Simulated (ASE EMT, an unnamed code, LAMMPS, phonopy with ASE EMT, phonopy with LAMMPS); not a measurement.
# AlCu (Pm-3m): interatomic potentials against DFT phonons, part 3 of 6

How near do fitted potentials come to DFT for the vibrations of AlCu (Pm-3m)?

unnamed code; DFT LDA, scalar-relativistic, plane waves, PAW (first level; the others are named where they enter).

So far, highest frequency (cm⁻¹): step 8 (force constants by phonopy, LAMMPS angular-dependent …) 455.

## Step 10: Quasi-harmonic step, LAMMPS angular-dependent potential (AlCu) (own cell)

Level of this step: angular-dependent potential (AlCu) interatomic potential (LAMMPS).

Phonon frequencies change with the volume, most of them softening as the cell grows, which shifts the minimum of the free energy with temperature; eight volumes from 97 to 107.5 % of the relaxed one are tried.

Contents of qha.py:

```python
import os
import numpy as np
from ase.io import read, write
from ase.calculators.lammpslib import LAMMPSlib
import json
from ase import Atoms
from ase.constraints import FixSymmetry
from ase.filters import FrechetCellFilter
from ase.optimize import BFGS
from phonopy import Phonopy, PhonopyQHA
from phonopy.structure.atoms import PhonopyAtoms

def calculator(label):
    return LAMMPSlib(lmpcmds=['pair_style adp', 'pair_coeff * * AlCu.adp Al Cu'],
                     atom_types={'Al': 1, 'Cu': 2}, lammps_header=['units metal', 'atom_style atomic', 'atom_modify map array sort 0 0'], log_file=label + '.lammps', keep_alive=True)

def forces_on(cells, stem):
    out = []
    for i, c in enumerate(cells):
        if c is None:
            out.append(np.zeros((natoms, 3)))
            continue
        atoms = Atoms(c.symbols, cell=c.cell, scaled_positions=c.scaled_positions, pbc=True)
        atoms.calc = calculator(stem)
        f = atoms.get_forces()
        out.append(f - f.mean(axis=0))
    return np.array(out)

S = [4, 4, 4]
start = read('POSCAR')
n, natoms = len(start), len(start) * 64
temperatures = np.arange(0, 1011, 10.0)
volumes, energies, F, entropy, cv, top = [], [], [], [], [], []
for x in [0.97, 0.985, 1.0, 1.015, 1.03, 1.045, 1.06, 1.075]:
    atoms = start.repeat(S)
    atoms.set_cell(atoms.cell * x ** (1 / 3), scale_atoms=True)
    atoms.calc = calculator('static')
    energy = atoms.get_potential_energy()
    cell = atoms.cell[:] / np.array(S)[:, None]
    unit = PhonopyAtoms(symbols=start.get_chemical_symbols(), cell=cell, positions=atoms.positions[:n])
    ph = Phonopy(unit, supercell_matrix=S, primitive_matrix='P', symprec=1e-4)
    ph.generate_displacements(distance=0.02)
    ph.forces = forces_on(ph.supercells_with_displacements, 'disp')
    ph.produce_force_constants()
    ph.symmetrize_force_constants()
    ph.run_mesh([14, 14, 14])
    low, high = ph.mesh.frequencies.min(), ph.mesh.frequencies.max()
    print(f'V/V0 {x:.3f}  E {energy / 64:.6f} eV  lowest {low:.3f} THz  highest {high:.3f} THz', flush=True)
    if low < -0.05:
        continue
    ph.run_thermal_properties(temperatures=temperatures)
    d = ph.get_thermal_properties_dict()
    volumes.append(atoms.get_volume() / 64)
    energies.append(energy / 64)
    F.append(d['free_energy'])
    entropy.append(d['entropy'])
    cv.append(d['heat_capacity'])
    top.append(high)
if len(volumes) < 5:
    raise RuntimeError('too few stable volumes for a fit')
qha = PhonopyQHA(volumes=volumes, electronic_energies=energies, temperatures=temperatures, free_energy=np.array(F).T,
                 cv=np.array(cv).T, entropy=np.array(entropy).T, eos='vinet', t_max=1000)
print('static bulk modulus', round(qha.bulk_modulus * 160.2177, 2), 'GPa')
rows = list(zip(temperatures, qha.volume_temperature, qha.thermal_expansion, qha.bulk_modulus_temperature, qha.heat_capacity_P_numerical, qha.gruneisen_temperature))
for t, v, a, b, cp, g in rows[::10]:
    print(f'T {t:5.0f} K  V {v:9.4f} A^3  alpha_V {a * 1e6:8.3f} 1e-6/K  B {b:8.2f} GPa  Cp {cp:8.3f} J/K/mol  gamma {g:7.3f}')
json.dump(dict(rows=np.array(rows).tolist(), volumes=volumes, energies=energies, top=top, b0=qha.bulk_modulus * 160.2177), open('qha.json', 'w'))
```

Contents of POSCAR:

```
Al Cu
 1.0000000000000000
     2.8428435999999992    0.0000000000000000    0.0000000000000000
     0.0000000000000000    2.8428435999999992    0.0000000000000000
     0.0000000000000000    0.0000000000000000    2.8428435999999992
 Al  Cu 
   1   1
Direct
  0.0000000000000000  0.0000000000000000  0.0000000000000000
  0.5000000000000000  0.5000000000000000  0.5000000000000000
```

The run is started by

```
$ python qha.py
```

What it wrote:

```text
V/V0 0.970  E -8.153735 eV  lowest 0.825 THz  highest 14.479 THz
V/V0 0.985  E -8.166492 eV  lowest 0.835 THz  highest 14.060 THz
V/V0 1.000  E -8.170602 eV  lowest 0.843 THz  highest 13.614 THz
V/V0 1.015  E -8.166694 eV  lowest 0.854 THz  highest 13.152 THz
V/V0 1.030  E -8.155351 eV  lowest 0.869 THz  highest 12.679 THz
V/V0 1.045  E -8.137104 eV  lowest 0.886 THz  highest 12.194 THz
V/V0 1.060  E -8.112438 eV  lowest 0.905 THz  highest 11.696 THz
V/V0 1.075  E -8.081802 eV  lowest 0.926 THz  highest 11.183 THz
static bulk modulus 248.3 GPa
T     0 K  V   23.1073 A^3  alpha_V    0.000 1e-6/K  B   238.64 GPa  Cp    0.000 J/K/mol  gamma   0.000
T   100 K  V   23.1107 A^3  alpha_V    5.805 1e-6/K  B   237.84 GPa  Cp   17.348 J/K/mol  gamma   1.107
T   200 K  V   23.1370 A^3  alpha_V   15.896 1e-6/K  B   234.20 GPa  Cp   35.056 J/K/mol  gamma   1.486
T   300 K  V   23.1804 A^3  alpha_V   20.964 1e-6/K  B   229.24 GPa  Cp   42.515 J/K/mol  gamma   1.594
T   400 K  V   23.2326 A^3  alpha_V   23.860 1e-6/K  B   223.75 GPa  Cp   45.971 J/K/mol  gamma   1.650
T   500 K  V   23.2906 A^3  alpha_V   25.957 1e-6/K  B   217.97 GPa  Cp   47.896 J/K/mol  gamma   1.693
T   600 K  V   23.3533 A^3  alpha_V   27.756 1e-6/K  B   211.99 GPa  Cp   49.157 J/K/mol  gamma   1.732
T   700 K  V   23.4202 A^3  alpha_V   29.472 1e-6/K  B   205.83 GPa  Cp   50.107 J/K/mol  gamma   1.770
T   800 K  V   23.4914 A^3  alpha_V   31.208 1e-6/K  B   199.50 GPa  Cp   50.911 J/K/mol  gamma   1.808
T   900 K  V   23.5669 A^3  alpha_V   33.033 1e-6/K  B   193.02 GPa  Cp   51.655 J/K/mol  gamma   1.848
T  1000 K  V   23.6472 A^3  alpha_V   34.996 1e-6/K  B   186.37 GPa  Cp   52.404 J/K/mol  gamma   1.890
```

Worked out from the results:

* volume expansion coefficient at 300 K: 20.96 1e-6/K
* thermodynamic Grüneisen parameter at 300 K: 1.594
* bulk modulus at 300 K: 229.2 GPa
* static bulk modulus: 248.3 GPa

Volumes computed:

```
volume (Å³/atom)  static energy less the lowest (meV/atom)  highest mode on the 14³ mesh (cm⁻¹)
           11.14                                      8.43                                  483
           11.32                                      2.06                                  469
           11.49                                         0                                454.1
           11.66                                      1.95                                438.7
           11.83                                      7.63                                422.9
              12                                     16.75                                406.7
           12.18                                     29.08                                390.1
           12.35                                      44.4                                  373
```

Quasi-harmonic results:

```
T (K)  volume (Å³/atom)  alpha_V (1e-6/K)  B (GPa)  C_P (J/mol-atom/K)  Grueneisen parameter
    0             11.55                 0    238.6                   0                     –
  100             11.56              5.81    237.8               8.674                 1.107
  200             11.57              15.9    234.2               17.53                 1.486
  300             11.59             20.96    229.2               21.26                 1.594
  400             11.62             23.86    223.8               22.98                  1.65
  500             11.65             25.96      218               23.95                 1.693
  600             11.68             27.76      212               24.58                 1.732
  700             11.71             29.47    205.8               25.05                  1.77
  800             11.75             31.21    199.5               25.45                 1.808
  900             11.78             33.03      193               25.83                 1.848
 1000             11.82                35    186.4                26.2                  1.89
```

Quasi-harmonic, Vinet fit. The volume expansion coefficient by temperature:

```
temperature (K)  volume expansion coefficient (1e-6/K)
              0                                      0
             50                                  0.572
            100                                   5.80
            150                                   11.6
            200                                   15.9
            250                                   18.9
            300                                   21.0
            350                                   22.6
            400                                   23.9
            450                                   25.0
            500                                   26.0
            550                                   26.9
            600                                   27.8
            650                                   28.6
            700                                   29.5
            750                                   30.3
            800                                   31.2
            850                                   32.1
            900                                   33.0
            950                                   34.0
           1000                                   35.0
```

At 300 K the volume expansion is 20.96 × 10⁻⁶ K⁻¹, with a Grüneisen parameter of 1.6; zero-point motion and heat have moved the bulk modulus from 248.3 to 229.2 GPa.

## Step 11: Thermal conductivity, LAMMPS angular-dependent potential (AlCu) (own cell)

Heat is carried by phonons until they scatter; pairs of atoms within 4.5 Å are displaced together for the third-order constants that set the scattering.

Contents of kappa.py:

```python
import os
import numpy as np
from ase.io import read, write
from ase.calculators.lammpslib import LAMMPSlib
import json
from ase import Atoms
from phono3py import Phono3py
from phonopy.interface.calculator import read_crystal_structure

def calculator(label):
    return LAMMPSlib(lmpcmds=['pair_style adp', 'pair_coeff * * AlCu.adp Al Cu'],
                     atom_types={'Al': 1, 'Cu': 2}, lammps_header=['units metal', 'atom_style atomic', 'atom_modify map array sort 0 0'], log_file=label + '.lammps', keep_alive=True)

def forces_on(cells, stem):
    out = []
    for i, c in enumerate(cells):
        if c is None:
            out.append(np.zeros((natoms, 3)))
            continue
        atoms = Atoms(c.symbols, cell=c.cell, scaled_positions=c.scaled_positions, pbc=True)
        atoms.calc = calculator(stem)
        f = atoms.get_forces()
        out.append(f - f.mean(axis=0))
    return np.array(out)

cell, info = read_crystal_structure('POSCAR', interface_mode='vasp')
ph3 = Phono3py(cell, supercell_matrix=[4, 4, 4], primitive_matrix='P')
ph3.generate_displacements(distance=0.03, cutoff_pair_distance=4.5)
cells = ph3.supercells_with_displacements
natoms = len(ph3.supercell)
print(sum(c is not None for c in cells), 'displaced supercells of', natoms, 'atoms', flush=True)
ph3.forces = forces_on(cells, 'disp')
ph3.produce_fc3()
ph3.produce_fc2()
ph3.symmetrize_fc3()
ph3.symmetrize_fc2()
ph3.mesh_numbers = [13, 13, 13]
ph3.init_phph_interaction()
ph3.run_thermal_conductivity(temperatures=[100, 200, 300, 400, 600, 800], is_isotope=True)
tc = ph3.thermal_conductivity
for t, k in zip(tc.temperatures, tc.kappa[0]):
    print(f'T {t:5.0f} K  kappa (xx yy zz yz xz xy)', np.round(k, 3), 'W/mK')
json.dump(dict(kappa=tc.kappa[0].tolist(), freq=tc.frequencies.tolist(), gamma=tc.gamma[0, 2].tolist(), mode_kappa=tc.mode_kappa[0, 2, :, :, :3].mean(-1).tolist(),
               velocity=np.linalg.norm(tc.group_velocities, axis=-1).tolist(), points=int(tc.grid_weights.sum()), cells=sum(c is not None for c in cells)), open('kappa.json', 'w'))
```

POSCAR is that of step 10.

The run is started by

```
$ OMP_NUM_THREADS=2 python kappa.py
```

What it wrote:

```text
62 displaced supercells of 128 atoms
T   100 K  kappa (xx yy zz yz xz xy) [179.776 179.776 179.776  -0.      0.      0.   ] W/mK
T   200 K  kappa (xx yy zz yz xz xy) [72.537 72.537 72.537 -0.     0.     0.   ] W/mK
T   300 K  kappa (xx yy zz yz xz xy) [46.451 46.451 46.451 -0.     0.     0.   ] W/mK
T   400 K  kappa (xx yy zz yz xz xy) [34.482 34.482 34.482 -0.     0.     0.   ] W/mK
T   600 K  kappa (xx yy zz yz xz xy) [22.916 22.916 22.916 -0.     0.     0.   ] W/mK
T   800 K  kappa (xx yy zz yz xz xy) [17.207 17.207 17.207 -0.     0.     0.   ] W/mK
```

Worked out from the results:

```
lattice thermal conductivity at 300 K               : 46.45 W/(m K)
mean free path below which half the heat is carried : 347 nm
```

Relaxation-time approximation, tetrahedra, natural isotopes. The lattice thermal conductivity, xx by temperature:

```
temperature (K)  lattice thermal conductivity, xx (W/(m K))
            100                                         180
            200                                        72.5
            300                                        46.5
            400                                        34.5
            600                                        22.9
            800                                        17.2
```

Table of cumulative conductivity at 300 K (mean of xx, yy, zz) by wavenumber:

```
wavenumber (cm⁻¹)  cumulative conductivity at 300 K (mean of xx, yy, zz) (W/(m K))
                0                                                                0
               16                                                                0
               31                                                                0
               47                                                             1.43
               62                                                             1.70
               78                                                             6.35
               93                                                             8.78
              109                                                             15.3
              124                                                             34.2
              140                                                             37.3
              156                                                             40.5
              171                                                             42.6
              187                                                             43.9
              202                                                             45.0
              218                                                             45.6
              241                                                             45.8
              257                                                             45.8
              272                                                             45.8
              288                                                             45.8
              303                                                             45.8
              319                                                             45.8
              334                                                             45.8
              350                                                             45.8
              366                                                             45.9
              381                                                             46.1
              397                                                             46.1
              412                                                             46.2
              428                                                             46.4
              443                                                             46.4
              459                                                             46.5
```

Three-phonon scattering, over irreducible modes of the mesh. Lifetimes at 300 K:

```
from (cm⁻¹)  to (cm⁻¹)  median lifetime (ps)
         38         76                  12.2
         76        114                  19.2
        114        151                  10.8
        151        189                  2.94
        189        227                   1.2
        227        265                  2.13
        341        379                 0.926
        379        417                 0.596
        417        454                 0.662
```

Above 300 K the conductivity falls as T^-1.01, as three-phonon scattering should give. Half of the heat at 300 K travels in modes with free paths under 347 nm. In this metal it is the lattice part alone; electrons, which carry most of the heat and also scatter phonons, are left out.

## Step 12: Relaxing the cell, LAMMPS analytic bond order (AlCu)

A level has its own equilibrium cell, which is sought here; levels that aren't relaxed below take the first one's cell. A fitted potential has no electrons, so forces cost next to nothing and the supercell can be larger; its curvature is only as good as its fit.

This step: analytic bond order (AlCu) interatomic potential (LAMMPS 22 Jul 2025).

Contents of relax.py:

```python
import os
import numpy as np
from ase.io import read, write
from ase.calculators.lammpslib import LAMMPSlib
from ase.constraints import FixSymmetry
from ase.optimize import BFGS
from ase.filters import FrechetCellFilter

def calculator(label):
    return LAMMPSlib(lmpcmds=['pair_style bop', 'pair_coeff * * AlCu.bop.table Al Cu', 'comm_modify cutoff 14.7'],
                     atom_types={'Al': 1, 'Cu': 2}, lammps_header=['units metal', 'atom_style atomic', 'atom_modify map array sort 0 0'], log_file=label + '.lammps', keep_alive=True)

atoms = read('POSCAR')
atoms.set_constraint(FixSymmetry(atoms, symprec=1e-3))
atoms.calc = calculator('relax')
opt = BFGS(FrechetCellFilter(atoms), trajectory='relax.traj')
if not opt.run(fmax=0.002, steps=80):
    raise RuntimeError('relaxation not converged')
print('cell', atoms.cell.cellpar().round(4), 'volume per atom', round(atoms.get_volume() / len(atoms), 4))
```

Contents of POSCAR:

```
Al Cu
 1.0000000000000000
     2.9224858520123549   -0.0000000000000000    0.0000000000000000
    -0.0000000000000000    2.9224858520123549    0.0000000000000000
     0.0000000000000000    0.0000000000000000    2.9224858520123549
 Al  Cu 
   1   1
Direct
  0.0000000000000000  0.0000000000000000 -0.0000000000000000
  0.5000000000000000  0.5000000000000000  0.5000000000000000
```

The run is started by

```
$ python relax.py
```

What it wrote:

```text
[clock times left out]
Step          Energy          fmax
BFGS:    0       -6.665163        0.753174
BFGS:    1       -6.687163        0.610454
BFGS:    2       -6.730240        0.026259
BFGS:    3       -6.730327        0.001636
cell [ 3.0098  3.0098  3.0098 90.     90.     90.    ] volume per atom 13.6322
```

Relaxation path:

```
step  energy less that of the first step (eV)  volume (Å³)
   1                                   0.0000        24.96
   2                                  -0.0220        25.37
   3                                  -0.0651        27.18
   4                                  -0.0652        27.26
```

```
conventional cell, symmetrised  before  after  change
                         a (Å)   2.922  3.010  +3.0 %
                         b (Å)   2.922  3.010  +3.0 %
                         c (Å)   2.922  3.010  +3.0 %
              volume (Å³/atom)   12.48  13.63  +9.2 %
```

The relaxed structure:

```cif
data_structure
_symmetry_space_group_name_H-M 'P 1'
_symmetry_Int_Tables_number 1
_cell_length_a 3.0098
_cell_length_b 3.0098
_cell_length_c 3.0098
_cell_angle_alpha 90.000
_cell_angle_beta 90.000
_cell_angle_gamma 90.000
_cell_volume 27.26
loop_
_atom_site_label
_atom_site_type_symbol
_atom_site_fract_x
_atom_site_fract_y
_atom_site_fract_z
_atom_site_occupancy
Al1 Al 0.00000 0.00000 0.00000 1
Cu2 Cu 0.50000 0.50000 0.50000 1
```

Numbers from this step:

```yaml
volume_per_atom: 13.63 Å³
```

Its volume is 9.2 % above that of the first level.

## Step 13: Displaced cells, LAMMPS analytic bond order (AlCu) (own cell)

Contents of forces.py:

```python
import os
import numpy as np
from ase.io import read, write
from ase.calculators.lammpslib import LAMMPSlib
from glob import glob

def calculator(label):
    return LAMMPSlib(lmpcmds=['pair_style bop', 'pair_coeff * * AlCu.bop.table Al Cu', 'comm_modify cutoff 14.7'],
                     atom_types={'Al': 1, 'Cu': 2}, lammps_header=['units metal', 'atom_style atomic', 'atom_modify map array sort 0 0'], log_file=label + '.lammps', keep_alive=True)

forces = []
for name in sorted(glob('POSCAR-*')):
    atoms = read(name, format='vasp')
    atoms.calc = calculator(name.replace('POSCAR', 'disp'))
    forces.append(atoms.get_forces())
    print(name, 'energy', round(atoms.get_potential_energy(), 6), 'eV  largest force', round(float(abs(forces[-1]).max()), 5), 'eV/A', flush=True)
np.save('forces.npy', np.array(forces))
```

Contents of POSCAR:

```
Al Cu
 1.0000000000000000
     3.0097579999999984    0.0000000000000000    0.0000000000000000
     0.0000000000000000    3.0097579999999984    0.0000000000000000
     0.0000000000000000    0.0000000000000000    3.0097579999999984
 Al  Cu 
   1   1
Direct
  0.0000000000000000  0.0000000000000000  0.0000000000000000
  0.5000000000000000  0.5000000000000000  0.5000000000000000
```

Contents of displace.py:

```python
import phonopy
from phonopy.interface.calculator import read_crystal_structure, write_supercells_with_displacements

cell, info = read_crystal_structure('POSCAR', interface_mode='vasp')
ph = phonopy.Phonopy(cell, supercell_matrix=[4, 4, 4], primitive_matrix='P')
ph.generate_displacements(distance=0.03)
write_supercells_with_displacements('vasp', ph.supercell, ph.supercells_with_displacements)
ph.save('phonopy_disp.yaml')
print(len(ph.supercells_with_displacements), 'displaced supercells of', len(ph.supercell), 'atoms')
```

The run is started by

```
$ python displace.py
$ python forces.py
```

What it wrote:

```text
POSCAR-001 energy -430.737857 eV  largest force 0.20414 eV/A
POSCAR-002 energy -430.739031 eV  largest force 0.12586 eV/A
```

The largest force components lie between 0.13 and 0.20 eV/Å.

(Continued in part 4 of 6.)

[Host names and launcher messages were left out of these logs when they were recorded.]

[Logs are printed without paths, hosts, clocks, repeated set-up lines and the standing remarks that a program may print on its own settings, such as how far it seeks lower states.]

[Hosts, paths, dates, database ids (printed as entryN), source tags and the programs' standing remarks are cut or masked in the printed files.]
